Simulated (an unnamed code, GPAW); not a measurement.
# Cost against accuracy in the optics of Te2Au (model structure)

Settings are changed, step by step, from a base run on Te2Au (model structure). The cell was made here by substitution or stacking, whether or not such a phase is known. The cell is first relaxed with the unnamed code.

Program: GPAW 26.7.0. Level of theory: DFT, RPBE, plane-wave PAW (GPAW data sets), scalar-relativistic, RPA, optical limit. Results are calculated unless marked as measured.

Report form: the programs' logs are mostly left out.

### Step 1. Starting point

The cell holds 3 atoms: 1 Au and 2 Te. Its edges and angles: a = 4.029 Å, b = 4.029 Å, c = 29.452 Å, α = 90.0°, β = 90.0°, γ = 120.0°. All Cu replaced by Au in a single layer of CuTe2. Vacuum lies along c. The height across the vacuum is the one that the program set for its solve, not the one typed.

As a file:

```cif
data_structure
_symmetry_space_group_name_H-M 'P 1'
_symmetry_Int_Tables_number 1
_cell_length_a 4.0290
_cell_length_b 4.0290
_cell_length_c 29.4522
_cell_angle_alpha 90.000
_cell_angle_beta 90.000
_cell_angle_gamma 120.000
_cell_volume 414.04
loop_
_atom_site_label
_atom_site_type_symbol
_atom_site_fract_x
_atom_site_fract_y
_atom_site_fract_z
_atom_site_occupancy
Au1 Au 0.33333 0.66667 0.31918 1
Te2 Te 0.00000 0.00000 0.36716 1
Te3 Te 0.66667 0.33333 0.27121 1
```

### Step 2. Relaxation

The structure was built or cut out here, so it is relaxed before any spectrum is computed.

This step: DFT, RPBE, plane-wave PAW, default files, scalar-relativistic, relaxation (unnamed code).

Contents of input.yaml:

```yaml
crystal:
  lattice:
    - [4.0289933218, -5.8e-09, 0.0]
    - [-2.0144966559, 3.4892105713, 0.0]
    - [0.0, 0.0, 18.80137637]
  atoms:
    - { symbol: Au, position: [0.3333333333, 0.6666666667, 0.5] }
    - { symbol: Te, position: [0.0, 0.0, 0.57515659] }
    - { symbol: Te, position: [0.6666666667, 0.3333333333, 0.42484341] }
  periodic: [true, true, false]
kpoints:
  mp_grid: { grid: [7, 7, 1] }
scf:
  occupations: { method: fermi_dirac, width: 0.05 }
hamiltonian:
  xc: rpbe
output:
  forces: true
  stress: true
relax:
  f_tol: 0.02
  max_steps: 50
  cell: {}
```

Started as:

```
$ dft run input.yaml --threads 1 --pin off --max-ram 4096MiB --backend cpu --events-out ev --progress --plain --runs-dir out
```

It took 28 s on 1 thread of Arm Neoverse V2, shared host; peak memory 0.57 GiB.

With the open boundary the program solves in a cell lengthened to 29.5 Å along the normal; volumes below are of that cell.

Step by step:

| step | energy less that of the first step (eV) | largest force component (eV/Å) | volume (Å³) |
| --- | --- | --- | --- |
| 1 | 0.0000 | 1.4448 | 414.04 |
| 2 | -0.2232 | 0.2859 | 420.52 |
| 3 | -0.2356 | 0.0552 | 421.87 |
| 4 | -0.2360 | 0.0041 | 422.72 |
| 5* | -0.2364 | 0.0041 | 422.72 |

Relaxation steps marked * repeat the geometry before them on a plane-wave basis chosen anew for their cell, so energy and pressure can jump there.

The run keeps the 12 symmetry operations that it works with, so distortions that break them were not tested.

| cell as run | before | after | change |
| --- | --- | --- | --- |
| a (Å) | 4.029 | 4.071 | +1.0 % |
| b (Å) | 4.029 | 4.071 | +1.0 % |

The atoms that moved most (Å, along periodic axes as changes of fractional coordinates times the final cell, across vacuum about the mean position):

| atom | dx | dy | dz | length |
| --- | --- | --- | --- | --- |
| Te3 | 0.000 | 0.000 | -0.146 | 0.146 |
| Te2 | 0.000 | 0.000 | 0.146 | 0.146 |

The relaxed structure:

```cif
data_structure
_symmetry_space_group_name_H-M 'P 1'
_symmetry_Int_Tables_number 1
_cell_length_a 4.0710
_cell_length_b 4.0710
_cell_length_c 29.4522
_cell_angle_alpha 90.000
_cell_angle_beta 90.000
_cell_angle_gamma 120.000
_cell_volume 422.72
loop_
_atom_site_label
_atom_site_type_symbol
_atom_site_fract_x
_atom_site_fract_y
_atom_site_fract_z
_atom_site_occupancy
Au1 Au 0.33333 0.66667 0.31918 1
Te2 Te 0.00000 0.00000 0.37210 1
Te3 Te 0.66667 0.33333 0.26627 1
```

The relaxation ends with a largest force component of 0.0041 eV/Å.

### Step 3. Ground state

First the ground state: is it a metal or has it a gap?

This step: DFT, RPBE, plane-wave PAW (GPAW data sets), scalar-relativistic, ground state (GPAW 26.7.0).

The cell differs from the one that the last finished run ended in (c 29.452 → 18.801 Å).

Contents of gs.py:

```python
from ase import Atoms
from ase.dft.bandgap import bandgap
from gpaw import GPAW, PW, FermiDirac

atoms = Atoms(['Au', 'Te', 'Te'],
              cell=[[4.071000784125, -0.000000005816, 0.000000000000],
                    [-2.035500387026, 3.525590100786, 0.000000000000],
                    [0.000000000000, 0.000000000000, 18.801376370000]],
              scaled_positions=[[0.333333333333, 0.666666666667, 0.500000000000],
                                [0.000000000000, 1.000000000000, 0.582895868300],
                                [0.666666666667, 0.333333333333, 0.417104131700]],
              pbc=[True, True, False])
atoms.calc = GPAW(mode=PW(500), xc='RPBE', kpts={'size': (6, 6, 1), 'gamma': True},
                  occupations=FermiDirac(0.05), maxiter=150, txt='gs.txt')
print('energy (eV)', atoms.get_potential_energy())
print('Fermi level (eV)', atoms.calc.get_fermi_level())
print('valence electrons', atoms.calc.get_number_of_electrons())
print('gap (eV)', bandgap(atoms.calc, output=None)[0])
print('direct gap (eV)', bandgap(atoms.calc, direct=True, output=None)[0])
atoms.calc.write('gs.gpw')
```

Started as:

```
$ OMP_NUM_THREADS=1 python gs.py
```

Read-outs, printed or worked out from the files:

- energy: -7.906 eV
- Fermi energy: -1.048 eV
- electrons: 23

There are states at the Fermi level within the smearing, so the occupations stay smeared and the carriers get a Drude term.

### Step 4. Bands for the response

The response needs many more empty bands than the density does.

This step: DFT, RPBE, plane-wave PAW (GPAW data sets), scalar-relativistic, bands at fixed density (GPAW 26.7.0).

Contents of nscf.py:

```python
from ase.dft.bandgap import bandgap
from gpaw import GPAW, FermiDirac

calc = GPAW('gs.gpw').fixed_density(kpts={'size': (24, 24, 1), 'gamma': True}, nbands=60, convergence={'bands': 54},
                                    occupations=FermiDirac(0.05), txt='nscf.txt')
print('gap (eV)', bandgap(calc, output=None)[0])
print('direct gap (eV)', bandgap(calc, direct=True, output=None)[0])
print('top band over the Fermi level (eV)', min(calc.get_eigenvalues(kpt=k)[53] for k in range(len(calc.get_ibz_k_points()))) - calc.get_fermi_level())
calc.write('full.gpw', mode='all')
```

Started as:

```
$ OMP_NUM_THREADS=1 python nscf.py
```

### Step 5. Dielectric function, RPA

Transitions between filled and empty bands, summed over the zone, give the optical response, so mesh, band count and broadening shape it.

The induced potential is part of this response.

This step: DFT, RPBE, plane-wave PAW (GPAW data sets), scalar-relativistic, RPA, optical limit (GPAW 26.7.0).

Contents of df.py:

```python
from gpaw.response.df import DielectricFunction

df = DielectricFunction('full.gpw', frequencies={'type': 'nonlinear', 'domega0': 0.03, 'omega2': 8},
                        ecut=80,
                        eta=0.1,
                        nbands=54,
                        truncation='2D',
                        rate=0.03,
                        txt='df.txt')
for direction in ['x', 'z']:
    df.get_polarizability(xc='RPA', direction=direction, filename=f'df_{direction}.csv')
```

Started as:

```
$ OMP_NUM_THREADS=1 python df.py
```

Numbers from this step:

* strongest absorbance peak: 4.257 eV
* peak absorbance: 14.17 %

The absorbance of the free sheet, E ∥ x has structure finer than the step of the table below, so its rows give means over 0.5 eV, whole bins alone (the curve runs from 0.305 to 17.2 eV). Peaks (eV: height): 0.49: 8.45, 1.01: 9.13, 2.74: 7.38, 4.24: 14.2, 8.64: 6.73.

Table of absorbance of the free sheet, E ∥ x by photon energy; means over each step:

photon energy (eV), absorbance of the free sheet, E ∥ x (%) and a bar from the least value:
```
      1.0        7.9 ################
      1.5        5.7 ########
      2.0        5.5 ########
      2.5        6.2 ##########
      3.0        5.2 #######
      3.5        5.1 ######
      4.0       10.3 ########################
      4.5       12.3 ##############################
      5.0       10.1 #######################
      5.5        9.6 #####################
      6.0        7.0 ############
      6.5        4.9 ######
      7.0        4.4 ####
      7.5        4.5 ####
      8.0        5.2 #######
      8.5        6.2 ##########
      9.0        5.7 ########
      9.5        6.2 ##########
     10.0        6.0 #########
     10.5        5.2 #######
     11.0        5.1 ######
     11.5        5.4 #######
     12.0        5.3 #######
     12.5        5.7 ########
     13.0        4.8 #####
     13.5        4.5 ####
     14.0        4.2 ###
     14.5        4.0 ###
     15.0        3.7 ##
     15.5        3.3 
     16.0        3.5 #
     16.5        3.2
```

### Step 6. Carrier damping, 0.01 eV

The Drude term's damping is changed.

Edit df.py of step 5 so:

```diff
@@ -7,5 +7,5 @@
                         truncation='2D',
-                        rate=0.03,
+                        rate=0.01,
                         txt='df.txt')
-for direction in ['x', 'z']:
+for direction in ['x']:
     df.get_polarizability(xc='RPA', direction=direction, filename=f'df_{direction}.csv')
```

Started as:

```
$ OMP_NUM_THREADS=1 python df.py
```

Read-outs, printed or worked out from the files:

* peak absorbance: 14.16 %

The absorbance of the free sheet has structure finer than the step of the table below, so its rows give means over 0.5 eV, whole bins alone (the curve runs from 0.305 to 17.2 eV). Peaks (eV: height): base run 0.49: 8.45, 1.01: 9.13, 2.74: 7.38, 4.24: 14.2, 8.64: 6.73; carrier damping, 0.01 eV 1.01: 8.92, 2.74: 7.35, 4.24: 14.1, 8.64: 6.73.

The runs together. Table of absorbance of the free sheet by photon energy; means over each step:

| photon energy (eV) | base run (%) | carrier damping, 0.01 eV (%) |
| --- | --- | --- |
| 1.0 | 7.93 | 7.70 |
| 1.5 | 5.67 | 5.57 |
| 2.0 | 5.51 | 5.45 |
| 2.5 | 6.19 | 6.15 |
| 3.0 | 5.20 | 5.17 |
| 3.5 | 5.10 | 5.08 |
| 4.0 | 10.3 | 10.3 |
| 4.5 | 12.3 | 12.3 |
| 5.0 | 10.1 | 10.1 |
| 5.5 | 9.58 | 9.57 |
| 6.0 | 7.00 | 6.99 |
| 6.5 | 4.93 | 4.92 |
| 7.0 | 4.38 | 4.38 |
| 7.5 | 4.45 | 4.45 |
| 8.0 | 5.22 | 5.22 |
| 8.5 | 6.24 | 6.23 |
| 9.0 | 5.74 | 5.73 |
| 9.5 | 6.19 | 6.19 |
| 10.0 | 6.04 | 6.04 |
| 10.5 | 5.24 | 5.24 |
| 11.0 | 5.06 | 5.06 |
| 11.5 | 5.37 | 5.36 |
| 12.0 | 5.26 | 5.25 |
| 12.5 | 5.69 | 5.69 |
| 13.0 | 4.77 | 4.77 |
| 13.5 | 4.48 | 4.48 |
| 14.0 | 4.24 | 4.24 |
| 14.5 | 4.01 | 4.01 |
| 15.0 | 3.70 | 3.70 |
| 15.5 | 3.26 | 3.26 |
| 16.0 | 3.51 | 3.51 |
| 16.5 | 3.22 | 3.22 |

The strongest peak stays at 4.26 eV.

### Step 7. Local-field cutoff, 100 eV

The size of the dielectric matrix is changed.

Contents of df.py:

```python
from gpaw.response.df import DielectricFunction

df = DielectricFunction('full.gpw', frequencies={'type': 'nonlinear', 'domega0': 0.03, 'omega2': 8},
                        ecut=100,
                        eta=0.1,
                        nbands=54,
                        truncation='2D',
                        rate=0.03,
                        txt='df.txt')
for direction in ['z']:
    df.get_polarizability(xc='RPA', direction=direction, filename=f'df_{direction}.csv')
```

Started as:

```
$ OMP_NUM_THREADS=1 python df.py
```

The runs together. Im polarisability per area against photon energy; read off at these points:

| photon energy (eV) | base run (Å) | local-field cutoff, 100 eV (Å) |
| --- | --- | --- |
| 0.50 | 0.0194 | 0.0194 |
| 1.00 | 0.00489 | 0.00489 |
| 1.50 | 0.0143 | 0.0143 |
| 2.00 | 0.00957 | 0.00957 |
| 2.50 | 0.0185 | 0.0185 |
| 3.00 | 0.0101 | 0.0101 |
| 3.50 | 0.0246 | 0.0246 |
| 4.00 | 0.0205 | 0.0205 |
| 4.50 | 0.0661 | 0.0661 |
| 5.00 | 0.101 | 0.101 |
| 5.50 | 0.148 | 0.148 |
| 6.00 | 0.125 | 0.125 |
| 6.50 | 0.105 | 0.105 |
| 7.00 | 0.154 | 0.154 |
| 7.50 | 0.228 | 0.228 |
| 8.00 | 0.199 | 0.199 |
| 8.50 | 0.192 | 0.192 |
| 9.00 | 0.231 | 0.231 |
| 9.50 | 0.251 | 0.250 |
| 10.00 | 0.233 | 0.233 |
| 10.50 | 0.295 | 0.295 |
| 11.00 | 0.358 | 0.358 |
| 11.50 | 0.392 | 0.392 |
| 12.00 | 0.292 | 0.292 |
| 12.50 | 0.288 | 0.288 |
| 13.00 | 0.331 | 0.331 |
| 13.50 | 0.368 | 0.368 |
| 14.00 | 0.425 | 0.425 |
| 14.50 | 0.429 | 0.429 |
| 15.00 | 0.491 | 0.490 |
| 15.50 | 0.651 | 0.651 |
| 16.00 | 0.733 | 0.734 |
| 16.23 | 0.759 | 0.760 |
| 16.50 | 0.697 | 0.697 |
| 17.00 | 0.544 | 0.544 |

### Step 8. Broadening, 0.02 eV

Only the lines' width or shape changes, not the transitions.

Contents of df.py:

```python
from gpaw.response.df import DielectricFunction

df = DielectricFunction('full.gpw', frequencies={'type': 'nonlinear', 'domega0': 0.03, 'omega2': 8},
                        ecut=80,
                        eta=0.02,
                        nbands=54,
                        truncation='2D',
                        rate=0.03,
                        txt='df.txt')
for direction in ['x']:
    df.get_polarizability(xc='RPA', direction=direction, filename=f'df_{direction}.csv')
```

Started as:

```
$ OMP_NUM_THREADS=1 python df.py
```

The sum runs over mesh points 0.07 Å⁻¹ apart with no interpolation, so peaks are partly noise of the mesh, and the Drude plasma energy, a sum over the Fermi surface, isn't converged.

The absorbance of the free sheet has structure finer than the step of the table below, so its rows give means over 0.5 eV, whole bins alone (the curve runs from 0.305 to 17.2 eV). Peaks (eV: height): base run 0.49: 8.45, 1.01: 9.13, 2.74: 7.38, 4.24: 14.2, 8.64: 6.73; broadening, 0.02 eV 0.49: 12.1, 1.01: 13.3, 4.07: 17.2, 4.29: 19.1, 4.47: 14.6, 4.75: 12.8, 5.61: 11.1.

The runs together. Absorbance of the free sheet against photon energy; means over each step:

| photon energy (eV) | base run (%) | broadening, 0.02 eV (%) |
| --- | --- | --- |
| 1.0 | 7.93 | 8.48 |
| 1.5 | 5.67 | 5.39 |
| 2.0 | 5.51 | 5.37 |
| 2.5 | 6.19 | 6.31 |
| 3.0 | 5.20 | 4.79 |
| 3.5 | 5.10 | 4.72 |
| 4.0 | 10.3 | 10.7 |
| 4.5 | 12.3 | 12.8 |
| 5.0 | 10.1 | 10.1 |
| 5.5 | 9.58 | 10.0 |
| 6.0 | 7.00 | 6.76 |
| 6.5 | 4.93 | 4.51 |
| 7.0 | 4.38 | 4.13 |
| 7.5 | 4.45 | 4.23 |
| 8.0 | 5.22 | 5.21 |
| 8.5 | 6.24 | 6.45 |
| 9.0 | 5.74 | 5.56 |
| 9.5 | 6.19 | 6.33 |
| 10.0 | 6.04 | 6.09 |
| 10.5 | 5.24 | 5.15 |
| 11.0 | 5.06 | 4.98 |
| 11.5 | 5.37 | 5.41 |
| 12.0 | 5.26 | 5.18 |
| 12.5 | 5.69 | 5.89 |
| 13.0 | 4.77 | 4.68 |
| 13.5 | 4.48 | 4.47 |
| 14.0 | 4.24 | 4.22 |
| 14.5 | 4.01 | 3.97 |
| 15.0 | 3.70 | 3.70 |
| 15.5 | 3.26 | 3.11 |
| 16.0 | 3.51 | 3.57 |
| 16.5 | 3.22 | 3.18 |

### Step 9. Summary of results

- strongest absorbance peak: 4.26 eV
- peak absorbance: 14.2 %

In words: In the base run the highest peak of the absorbance, the carriers’ rise at the lowest energies apart, is 14.2 % of normally incident light, at 4.26 eV (E ∥ x, up to 17 eV). The carriers' damping of 0.03 eV is typed, not computed; it shapes the response at the lowest energies. Spin-orbit coupling is left out although heavy atoms are present. The sum runs over mesh points, so small or evenly spaced maxima can still be ripples of the mesh. The curves end at 17 eV, about where the summed bands run out. GPAW gives the polarisability directly, with the Coulomb interaction cut off across the sheet. In this version of GPAW the matrix elements of the optical limit are incomplete, which can lower ε − 1 by up to a tenth where first-row anions or d states rule, and shift it by more in d metals. GPAW's carrier term has the form −ωp²/(ω + i·rate)², which damps like twice the rate and fails at low energy, so the curves leave the lowest energies out.

[Machine, clock and banner lines and Python warnings are left out of the logs.]

[Logs are printed without paths, hosts, clocks, repeated set-up lines and the standing remarks that a program may print on its own settings, such as how far it seeks lower states.]

[Hosts, paths, dates, database ids (printed as entryN), source tags and the programs' standing remarks are cut or masked in the printed files.]
